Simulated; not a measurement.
# Charge state −1 of Br_O in ZnO (P6_3mc)

One charge state (−1) of a substitutional impurity in ZnO (P6_3mc), run in a cell of 72 host atoms with 1 O taken out and 1 Br put in.

Calculated with an electronic-structure code; plane-wave PAW DFT, r2SCAN; relaxation and single points of a defect supercell at fixed charge in a uniform background.

**1. Set-up**

The cell holds 72 atoms: 36 Zn, 35 O and 1 Br. Cell: a = 9.705 Å, b = 9.705 Å, c = 10.424 Å, α = 90.0°, β = 90.0°, γ = 120.0°. It derives from ZnO (space group P6_3mc). Nearest the centre at fractional (0.556, 0.444, 0.440): Br35 at 0.00 Å, Zn30 at 1.97 Å, Zn62 at 1.97 Å, Zn38 at 1.97 Å, Zn33 at 1.98 Å, O32 at 3.21 Å, O28 at 3.21 Å, O64 at 3.21 Å. The cell carries charge −1.

Known beforehand: the electronic dielectric constant, (5.30, 5.30, 5.34), and the static one, (10.07, 10.07, 10.93), from a response run on this crystal (DFPT, PBEsol) at that run's own cell.

The cell's shortest repeat is 9.7 Å.

The run is spin-polarised, with the moment locked to 2 μB.

**2. Relaxing the atoms, r2SCAN**

Each atom starts 0.05 Å or so off its site in a random direction: a symmetric start keeps its symmetry, and would miss off-centre moves and Jahn–Teller distortions. Forces are taken at one point at (¼, ¼, ¼). The cell holds 1 electron more than the neutral one, with a uniform background that keeps it neutral on the whole. The moment is locked at 2 μB to get this spin state; other moments, where tried, are runs of their own.

File qm1_M2.relax/input.yaml:

```yaml
crystal:
  lattice:
    - [9.70468648, 0.0, 0.0]
    - [-4.85234324, 8.40450503, 0.0]
    - [0.0, 0.0, 10.424417]
  atoms:
    - { symbol: Zn, position: [0.22222222, 0.11111111, 0.25020876] }
    - { symbol: Zn, position: [0.11111111, 0.22222222, 0.00020876] }
    - { symbol: O, position: [0.22222222, 0.11111111, 0.43994624] }
    - { symbol: O, position: [0.11111111, 0.22222222, 0.18994624] }
    - { symbol: Zn, position: [0.22222222, 0.11111111, 0.75020876] }
    - { symbol: Zn, position: [0.11111111, 0.22222222, 0.50020876] }
    - { symbol: O, position: [0.22222222, 0.11111111, 0.93994624] }
    - { symbol: O, position: [0.11111111, 0.22222222, 0.68994624] }
    - { symbol: Zn, position: [0.22222222, 0.44444444, 0.25020876] }
    - { symbol: Zn, position: [0.11111111, 0.55555556, 0.00020876] }
    - { symbol: O, position: [0.22222222, 0.44444444, 0.43994624] }
    - { symbol: O, position: [0.11111111, 0.55555556, 0.18994624] }
    - { symbol: Zn, position: [0.22222222, 0.44444444, 0.75020876] }
    - { symbol: Zn, position: [0.11111111, 0.55555556, 0.50020876] }
    - { symbol: O, position: [0.22222222, 0.44444444, 0.93994624] }
    - { symbol: O, position: [0.11111111, 0.55555556, 0.68994624] }
    - { symbol: Zn, position: [0.22222222, 0.77777778, 0.25020876] }
    - { symbol: Zn, position: [0.11111111, 0.88888889, 0.00020876] }
    - { symbol: O, position: [0.22222222, 0.77777778, 0.43994624] }
    - { symbol: O, position: [0.11111111, 0.88888889, 0.18994624] }
    - { symbol: Zn, position: [0.22222222, 0.77777778, 0.75020876] }
    - { symbol: Zn, position: [0.11111111, 0.88888889, 0.50020876] }
    - { symbol: O, position: [0.22222222, 0.77777778, 0.93994624] }
    - { symbol: O, position: [0.11111111, 0.88888889, 0.68994624] }
    - { symbol: Zn, position: [0.55555556, 0.11111111, 0.25020876] }
    - { symbol: Zn, position: [0.44444444, 0.22222222, 0.00020876] }
    - { symbol: O, position: [0.55555556, 0.11111111, 0.43994624] }
    - { symbol: O, position: [0.44444444, 0.22222222, 0.18994624] }
    - { symbol: Zn, position: [0.55555556, 0.11111111, 0.75020876] }
    - { symbol: Zn, position: [0.44444444, 0.22222222, 0.50020876] }
    - { symbol: O, position: [0.55555556, 0.11111111, 0.93994624] }
    - { symbol: O, position: [0.44444444, 0.22222222, 0.68994624] }
    - { symbol: Zn, position: [0.55555556, 0.44444444, 0.25020876] }
    - { symbol: Zn, position: [0.44444444, 0.55555556, 0.00020876] }
    - { symbol: Br, position: [0.55555556, 0.44444444, 0.43994624] }
    - { symbol: O, position: [0.44444444, 0.55555556, 0.18994624] }
    - { symbol: Zn, position: [0.55555556, 0.44444444, 0.75020876] }
    - { symbol: Zn, position: [0.44444444, 0.55555556, 0.50020876] }
    - { symbol: O, position: [0.55555556, 0.44444444, 0.93994624] }
    - { symbol: O, position: [0.44444444, 0.55555556, 0.68994624] }
    - { symbol: Zn, position: [0.55555556, 0.77777778, 0.25020876] }
    - { symbol: Zn, position: [0.44444444, 0.88888889, 0.00020876] }
    - { symbol: O, position: [0.55555556, 0.77777778, 0.43994624] }
    - { symbol: O, position: [0.44444444, 0.88888889, 0.18994624] }
    - { symbol: Zn, position: [0.55555556, 0.77777778, 0.75020876] }
    - { symbol: Zn, position: [0.44444444, 0.88888889, 0.50020876] }
    - { symbol: O, position: [0.55555556, 0.77777778, 0.93994624] }
    - { symbol: O, position: [0.44444444, 0.88888889, 0.68994624] }
    - { symbol: Zn, position: [0.88888889, 0.11111111, 0.25020876] }
    - { symbol: Zn, position: [0.77777778, 0.22222222, 0.00020876] }
    - { symbol: O, position: [0.88888889, 0.11111111, 0.43994624] }
    - { symbol: O, position: [0.77777778, 0.22222222, 0.18994624] }
    - { symbol: Zn, position: [0.88888889, 0.11111111, 0.75020876] }
    - { symbol: Zn, position: [0.77777778, 0.22222222, 0.50020876] }
    - { symbol: O, position: [0.88888889, 0.11111111, 0.93994624] }
    - { symbol: O, position: [0.77777778, 0.22222222, 0.68994624] }
    - { symbol: Zn, position: [0.88888889, 0.44444444, 0.25020876] }
    - { symbol: Zn, position: [0.77777778, 0.55555556, 0.00020876] }
    - { symbol: O, position: [0.88888889, 0.44444444, 0.43994624] }
    - { symbol: O, position: [0.77777778, 0.55555556, 0.18994624] }
    - { symbol: Zn, position: [0.88888889, 0.44444444, 0.75020876] }
    - { symbol: Zn, position: [0.77777778, 0.55555556, 0.50020876] }
    - { symbol: O, position: [0.88888889, 0.44444444, 0.93994624] }
    - { symbol: O, position: [0.77777778, 0.55555556, 0.68994624] }
    - { symbol: Zn, position: [0.88888889, 0.77777778, 0.25020876] }
    - { symbol: Zn, position: [0.77777778, 0.88888889, 0.00020876] }
    - { symbol: O, position: [0.88888889, 0.77777778, 0.43994624] }
    - { symbol: O, position: [0.77777778, 0.88888889, 0.18994624] }
    - { symbol: Zn, position: [0.88888889, 0.77777778, 0.75020876] }
    - { symbol: Zn, position: [0.77777778, 0.88888889, 0.50020876] }
    - { symbol: O, position: [0.88888889, 0.77777778, 0.93994624] }
    - { symbol: O, position: [0.77777778, 0.88888889, 0.68994624] }
  host:
    repeats: [3, 3, 2]
    atoms:
      - { symbol: Zn, position: [0.66666667, 0.33333333, 0.50041752] }
      - { symbol: Zn, position: [0.33333333, 0.66666667, 0.00041752] }
      - { symbol: O, position: [0.66666667, 0.33333333, 0.87989248] }
      - { symbol: O, position: [0.33333333, 0.66666667, 0.37989248] }
total_charge: -1
basis:
  ecutwfc: 500
  xc_grid: 2
hamiltonian:
  xc: r2scan
  pseudopotentials: { kind: paw, paw: { folder: soft_1 } }
kpoints:
  mp_grid: { grid: [1, 1, 1], shift: [0.25, 0.25, 0.25] }
magnetization:
  spin_polarized: true
  initial_magnetization: 2
  spin_locking: { lock_magnetization: hard }
scf:
  occupations: { method: fixed }
  max_iter: 100
output:
  forces: true
  charged_corrections:
    epsilon: [5.3, 5.3, 5.34]
    static_epsilon: [10.07, 10.07, 10.93]
    defect_position: [0.555556, 0.444444, 0.439946]
relax:
  f_tol: 0.02
  max_steps: 80
  random_displacement: { amplitude: 0.05, seed: 8708 }
checkpoint:
  write: "../qm1_M2.relax.run"
  compress: false
  write_wavefunctions: true
  write_every: 100000
```

Command:

```bash
dft run input.yaml --threads 4 --pin off --max-ram 15073MiB --backend cpu --events-out ev --progress --plain --runs-dir out
```

Numbers of over 12 decimals in the logs are rounded to 6 here.

Output:

```text
[... repeated set-up lines and file paths are left out, and long positions are rounded to six places ...]
Warning: This run holds its total moment fixed (magnetization.spin_locking.lock_magnetization: hard) and mixes its density by anderson or broyden (scf.mixing.algorithm, typed or taken by auto). [...]
Engine: dft, aarch64-unknown-linux-gnu
Pseudopotentials: kind: paw
Pseudopotential: Zn, paw, valence charge 12, recommended cutoff 500 eV (meta_gga), soft_1/Zn.paw
Pseudopotential: O, paw, valence charge 6, recommended cutoff 500 eV (meta_gga), soft_1/O.paw
Pseudopotential: Br, paw, valence charge 7, recommended cutoff 500 eV (meta_gga), soft_1/Br.paw
Functional definition: r2SCAN
  parameter k0 = 0.174
  parameter k1 = 0.065
  parameter a1 = 4.9479
  exchange = r2scan_x(k0 = k0, k1 = k1, a1 = a1)
  correlation = r2scan_c
Crystal: 72 atoms, lattice volume = 850.248 Å³
Basis set: ecut = 500 eV, 21561 PW (Γ), exchange–correlation on 144×144×160 points (8 copies of the dense FFT grid, shifted against one another)
Bands: 398, of which v1, the nominal top of the filled ones, is band 325 counted from 1 (324 counted from 0)
Symmetry: 1 space group operations
k-points: 1
Non-local potential: Zn, projectors of the file, l = 0: 2, l = 1: 2, l = 2: 3, l = 3: 1
Non-local potential: O, projectors of the file, l = 0: 2, l = 1: 2, l = 2: 1
Non-local potential: Br, projectors of the file, l = 0: 2, l = 1: 2, l = 2: 2
PAW form: soft (Blöchl's): semilocal exchange-correlation on the pseudo side does not see the compensation charge
PAW frozen core: Zn, regenerated for the run's functional (the file was generated under x = pbe(κ = 0.804, μ = 0.219515), c = pbe(β = 0.066725))
PAW frozen core: O, regenerated for the run's functional (the file was generated under x = pbe(κ = 0.804, μ = 0.219515), c = pbe(β = 0.066725))
PAW frozen core: Br, regenerated for the run's functional (the file was generated under x = pbe(κ = 0.804, μ = 0.219515), c = pbe(β = 0.066725))
PAW one-centre angular grid: Zn, 590 points (default); XC on 160 Gauss nodes
PAW one-centre angular grid: O, 302 points (default); XC on 160 Gauss nodes
PAW one-centre angular grid: Br, 302 points (default); XC on 160 Gauss nodes
Initial density: superposition of atomic densities (chi_scale 0.1, normalization cell, long waves kept (reshape's long-wave potential 0.13 eV rms))
Starting moments: Σ|m| = 2 μB on 72 of 72 sites
Initial wavefunctions: pseudopotential atomic-orbital guess
Functional: x = r2scan, c = r2scan; τ floored in thin density (d = 2e-4 eV/Å³)
SCF iter   1: F=—  HF=-142437.863774 eV  |F-HF|=—  |Δ(HF+E_count)|=         —  Δρ=6.01e-2 (↑5.52e-2 ↓6.01e-2)  dr2=5.94e1  dr2_τ=3.97e-1  dr2_m=5.60e-2  M=2.000 μB ∫|m|=2.000 μB  β_m=1.20  ethr=3.10e-3  ⟨swp⟩=5.0  Hψ=2914  notcnv=0  defer=140
preconditioner: auto → Resta (q_TF=auto, 2.609 Å⁻¹)  ε∞=5.7  [insulator: Δε(μ)=0.019 eV  Ē_g=14.917 eV  n_scr=242 (ndim 8)  ℏωp=32.5 eV  f_vac=0.000  ε∞_Penn≈5.7]
spin=Collinear: Resta preconditioning applied to the charge; magnetization (m = ρ↑ − ρ↓) channel mixes plain (no charge-response kernel on spin).
SCF iter   2: F=—  HF=-142425.800886 eV  |F-HF|=—  |Δ(HF+E_count)|=    1.21e1  Δρ=3.07e-2 (↑3.07e-2 ↓3.02e-2)  dr2=1.91e1  dr2_τ=8.30e-2  dr2_m=1.50e-3  M=2.000 μB ∫|m|=2.035 μB  β_m=1.20  ethr=3.10e-3  ⟨swp⟩=2.0  Hψ=1453  notcnv=0  defer=138  κ⁻¹=1.0e0(r=1)
SCF iter   3: F=—  HF=-142423.900585 eV  |F-HF|=—  |Δ(HF+E_count)|=    1.90e0  Δρ=8.65e-3 (↑8.48e-3 ↓8.65e-3)  dr2=2.38e0  dr2_τ=1.51e-2  dr2_m=4.84e-3  M=2.000 μB ∫|m|=2.082 μB  β_m=1.20  ethr=2.93e-3  ⟨swp⟩=2.0  Hψ=1229  notcnv=0  defer=140  κ⁻¹=2.0e-2(r=2)
SCF iter   4: F=—  HF=-142423.513716 eV  |F-HF|=—  |Δ(HF+E_count)|=   3.87e-1  Δρ=4.50e-3 (↑4.17e-3 ↓4.50e-3)  dr2=5.05e-1  dr2_τ=5.74e-3  dr2_m=4.13e-3  M=2.000 μB ∫|m|=2.093 μB  β_m=1.20  ethr=3.67e-4  ⟨swp⟩=2.0  Hψ=1345  notcnv=0  defer=141  κ⁻¹=9.4e-3(r=3)
SCF iter   5: F=—  HF=-142423.778962 eV  |F-HF|=—  |Δ(HF+E_count)|=   2.65e-1  Δρ=3.41e-3 (↑3.41e-3 ↓3.15e-3)  dr2=1.83e-1  dr2_τ=1.45e-3  dr2_m=6.78e-4  M=2.000 μB ∫|m|=2.096 μB  β_m=1.20  ethr=7.76e-5  ⟨swp⟩=2.5  Hψ=1381  notcnv=0  defer=142  κ⁻¹=1.6e-3(r=4)
SCF iter   6: F=—  HF=-142423.889264 eV  |F-HF|=—  |Δ(HF+E_count)|=   1.10e-1  Δρ=1.75e-3 (↑1.75e-3 ↓1.54e-3)  dr2=8.44e-2  dr2_τ=5.11e-4  dr2_m=3.79e-3  M=2.000 μB ∫|m|=2.088 μB  β_m=1.20  ethr=2.82e-5  ⟨swp⟩=4.0  Hψ=1317  notcnv=0  defer=142  κ⁻¹=5.8e-4(r=5)
SCF iter   7: F=—  HF=-142423.892273 eV  |F-HF|=—  |Δ(HF+E_count)|=   3.01e-3  Δρ=1.54e-3 (↑1.54e-3 ↓1.33e-3)  dr2=6.92e-2  dr2_τ=3.07e-4  dr2_m=1.19e-3  M=2.000 μB ∫|m|=2.088 μB  β_m=1.20  ethr=1.30e-5  ⟨swp⟩=2.0  Hψ=664  notcnv=0  defer=142  κ⁻¹=4.4e-5(r=6)
SCF iter   8: F=—  HF=-142423.881397 eV  |F-HF|=—  |Δ(HF+E_count)|=   1.09e-2  Δρ=1.15e-3 (↑1.02e-3 ↓1.15e-3)  dr2=2.40e-2  dr2_τ=1.64e-4  dr2_m=2.56e-4  M=2.000 μB ∫|m|=2.090 μB  β_m=1.20  ethr=1.06e-5  ⟨swp⟩=2.5  Hψ=673  notcnv=0  defer=142  κ⁻¹=3.9e-5(r=7)
SCF iter   9: F=—  HF=-142423.876771 eV  |F-HF|=—  |Δ(HF+E_count)|=   4.63e-3  Δρ=5.25e-4 (↑5.25e-4 ↓3.49e-4)  dr2=7.53e-3  dr2_τ=5.82e-5  dr2_m=4.29e-4  M=2.000 μB ∫|m|=2.090 μB  β_m=1.20  ethr=3.69e-6  ⟨swp⟩=2.5  Hψ=1277  notcnv=0  defer=142  κ⁻¹=3.6e-5(r=8)
[...]
relax step   7: F+E_penalty+E_count = -142430.55672021 eV  Δ(F+E_penalty+E_count) = -3.405e-4 eV  max|allowed force component| = 1.336e-2 eV/Å  Δτ_max = 0.0028 Å  (8 SCF iters, accepted)
NSCF: frozen V_eff on 1 k-points
the band table was solved once a step of the walk had ended and its energy, with any forces and stress, was formed, with the checks that follow a solve (3046 applications of the Hamiltonian). They found nothing against the state; [...]
iter 1 solved again at ethr=4.76e-12 eV; its pass at ethr=3.10e-3 eV (dr2=3.09e-8 eV) is discarded
SCF iter   1: F=—  HF=-142430.556720 eV  |F-HF|=—  |Δ(HF+E_count)|=         —  Δρ=1.06e-6 (↑8.83e-7 ↓1.06e-6)  dr2=3.09e-8  dr2_τ=1.39e-10  dr2_m=2.84e-10  M=2.000 μB ∫|m|=2.091 μB  β_m=1.20  ethr=4.76e-12  ⟨swp⟩=2.5  Hψ=2850  notcnv=0
SCF iter   2: F=-142430.556720 eV  HF=-142430.556720 eV  |F-HF|=2.33e-9  |Δ(HF+E_count)|=   6.61e-9  Δρ=7.17e-7 (↑6.88e-7 ↓7.17e-7)  dr2=1.76e-8  dr2_τ=6.25e-11  dr2_m=2.78e-11  M=2.000 μB ∫|m|=2.091 μB  ethr=4.76e-12  ⟨swp⟩=2.0  Hψ=1454  notcnv=0
SCF 8 converged in 2 iterations: F = -142430.556720 eV  dr2 = 1.76e-8
NSCF: frozen V_eff on 1 k-points
the band table was solved once a step of the walk had ended and its energy, with any forces and stress, was formed, with the checks that follow a solve (2248 applications of the Hamiltonian). They found nothing against the state; [...]
SCF converged after 2 iterations
Stability not checked: this state was not tested for a lower state beside it, because the mixer in use, unlike msr1, does not test its closes by its own steps (another_mixer; see scf.mixing.algorithm and scf.lower_state_search)
Magnetization: 2.0000 μB (326.0000 up, 324.0000 down)
Absolute magnetization: 2.1234 μB (∫|ρ↑−ρ↓|, with the PAW one-centre terms)
Spin contamination: 0.0010 ħ² per cell (⟨S²⟩ above its minimum at these occupations)
Per-site moments (μB) at R_I (Å): [(0.00255677, 0.808546), (0.00192327, 0.808192), (0.025053, 0.796944), [... 69 left out ...]
Free energy (F): -142430.556720 eV
Harris-Foulkes:  -142430.556720 eV  (|F-HF|=2.33e-9)
Internal energy: -142430.556720 eV  (E = F + TS)
E sigma→0 (E₀):  -142430.556720 eV
Fermi energy:    10.120763 (↑ 10.459655, ↓ 6.956089) eV
--- Per-component energies (eV) ---
  E_band       = 987.793223
  E_kinetic    = 11344.090244
  E_local      = -80330.594618  (includes V_loc(G=0)·N_el)
  E_nonlocal   = 31811.493369
  E_hartree    = 30396.363852
  E_xc         = -5177.538489
  E_vxc        = -5530.620853  (∫ρ·V_xc dr)
  E_paw        = -77176.385407  (= ΣΔE_a)
  E_vpaw       = -17422.501085  (= ΣTr[D̂ρ^β])
  E_aug_tail   = 0.011299  (compensation charges beyond the density's cutoff)
  E_vtau       = 323.187467  (kinetic-family band-sum trace: ∫τ·v_τ [+ j·A + Jᵃ·Aᵃ] dr)
  E_ewald      = -53290.146630
  E_core_change = -7.850340  (= ΣΔE_core)
  E_smearing   = -0.000000  (= −TS)
  E_closure    = -0.000000  (closes the sum)
  E_deformation_potential = -14.338061  (in the stress; not in F)
  Σ components = -142430.556720   (vs F -142430.556720, Δ=0.00e0)
--- Forces (eV/Å), atoms counted from 1 ---
  atom   1  Zn     0.00027071    -0.00066983     0.00059571
  atom   2  Zn     0.00178874    -0.00034742     0.00300472
  [... 25 atoms left out ...]
  atom  28  O     -0.00157219     0.00323284     0.00285236
  [... 1 atom left out ...]
  atom  30  Zn    -0.00140096    -0.00657493    -0.00011266
  [... 1 atom left out ...]
  atom  32  O     -0.00002161     0.00253382     0.00262540
  atom  33  Zn     0.00095596     0.00039576    -0.01318108
  [... 1 atom left out ...]
  atom  35  Br    -0.00336594     0.00676147    -0.00313404
  [... 2 atoms left out ...]
  atom  38  Zn     0.00792308    -0.00487750    -0.00536696
  [... 1 atom left out ...]
  atom  40  O     -0.00328240     0.00295364    -0.00023404
  [... 19 atoms left out ...]
  atom  60  O     -0.00406625    -0.00088955     0.00332974
  [... 1 atom left out ...]
  atom  62  Zn    -0.00308458    -0.00369213    -0.00249471
  [... 1 atom left out ...]
  atom  64  O     -0.00147905     0.00075142     0.00152622
  [... 8 atoms left out ...]
  max |Σ_I F_I| component: 1.31e-2 eV/Å
--- Charged-cell corrections in eV (Makov–Payne, q = -1.000 e, ε = [10.070, 10.070, 10.930]) ---
  F (periodic)     = -142430.556720  (uncorrected; the corrections below are reported, never added to it)
  E_corr1          = +0.209311  (monopole, q²α_M/2ε̄L, of the cell on which ε is isotropic)
  F Makov-Payne    = -142430.347409  (F + E_corr1; no measured alignment; for a localised charge, not one spread in a band: unchecked)
  no potential alignment in this run, which stands beside a crystal: run the host's input off dft write-host-input, and read the two finished runs by dft place-levels (neither reads a slab, a wire or a sheet, whose cell leaves a vacuum)
--- Band table (eV) ---
  k-point 0 ↑: bands = ["-11.9696", "-11.8532", "-11.8383", "-11.7868", [... 390 left out ...] "17.8947", "17.9433", "17.9973", "18.0533"]
  k-point 0 ↓: bands = ["-11.9208", "-11.8074", "-11.7857", "-11.7395", [... 390 left out ...] "17.9506", "18.0066", "18.0536", "18.1141"]
--- Relaxed structure (7 steps of the walk, 6 accepted, 0 SCFs on fresh bases) ---
  F+E_penalty+E_count = -142430.55672021 eV   max|allowed force component| = 1.336e-2 eV/Å
  atoms:
    - { symbol: Zn, position: [0.223710, 0.111252, 0.248854] }
    - { symbol: Zn, position: [0.109706, 0.222605, 0.003422] }
    [... 25 atoms left out ...]
    - { symbol: O, position: [0.440891, 0.216492, 0.180325] }
    [... 1 atom left out ...]
    - { symbol: Zn, position: [0.419539, 0.170234, 0.518157] }
    [... 1 atom left out ...]
    - { symbol: O, position: [0.442460, 0.220707, 0.699405] }
    - { symbol: Zn, position: [0.556629, 0.444697, 0.195929] }
    [... 1 atom left out ...]
    - { symbol: Br, position: [0.555566, 0.444861, 0.435569] }
    [... 2 atoms left out ...]
    - { symbol: Zn, position: [0.419952, 0.582426, 0.518913] }
    [... 1 atom left out ...]
    - { symbol: O, position: [0.443426, 0.558142, 0.699958] }
    [... 19 atoms left out ...]
    - { symbol: O, position: [0.784805, 0.560263, 0.180799] }
    [... 1 atom left out ...]
    - { symbol: Zn, position: [0.830163, 0.581871, 0.517458] }
    [... 1 atom left out ...]
    - { symbol: O, position: [0.780906, 0.559109, 0.698924] }
    [... 8 atoms left out ...]
```

It took 10 min on 4 threads of Arm Neoverse V1, shared host; peak memory 5.1 GiB.

The steps of the relaxation:

```tsv
step	energy less that of the first step (eV)	largest force component (eV/Å)
1	0.0000	10.6849
2	-4.3143	3.8486
3	-6.3164	1.2933
4	-6.6631	0.1753
5	-6.6285	0.4612
6	-6.6778	0.0237
7	-6.6781	0.0134
```

Relaxation step 5 was tried and not accepted.

The atoms that moved most (Å, from the sites as typed, ahead of the random displacement, the mean shift of all atoms taken out):

```tsv
atom	dx	dy	dz	length
Zn33	0.008	-0.004	-0.563	0.563
Zn30	0.009	-0.443	0.190	0.482
Zn38	-0.370	0.220	0.198	0.474
Zn62	0.379	0.215	0.183	0.473
Zn26	0.002	-0.058	-0.110	0.124
Zn58	0.054	0.026	-0.102	0.118
O40	-0.024	0.016	0.108	0.111
O28	-0.008	-0.054	-0.097	0.111
```

The largest force component ends at 0.0134 eV/Å, within the tolerance of 0.02 eV/Å. The energy fell by 6.68 eV, counted from the randomly displaced start.

Neighbours of Br35 at the end:

```tsv
atom	distance (Å)
Zn38	2.455
Zn62	2.461
Zn30	2.463
Zn33	2.498
O36	3.262
O11	3.267
O3	3.272
O43	3.276
O27	3.276
O59	3.277
O28	3.281
O60	3.281
O67	3.283
Zn37	3.299
O32	3.334
O64	3.335
```

[end of part 1 of 2]

[Logs are printed without paths, hosts, clocks, repeated set-up lines and the standing remarks that a program may print on its own settings, such as how far it seeks lower states.]

[Hosts, paths, dates, database ids (printed as entryN), source tags and the programs' standing remarks are cut or masked in the printed files.]

[A defect's name tells the site on which it was built; relaxed atoms can leave that site.]

[For some hosts the program warned that the k-mesh of the response run may be too coarse for force constants and the static dielectric constant; such warnings are not shown here.]
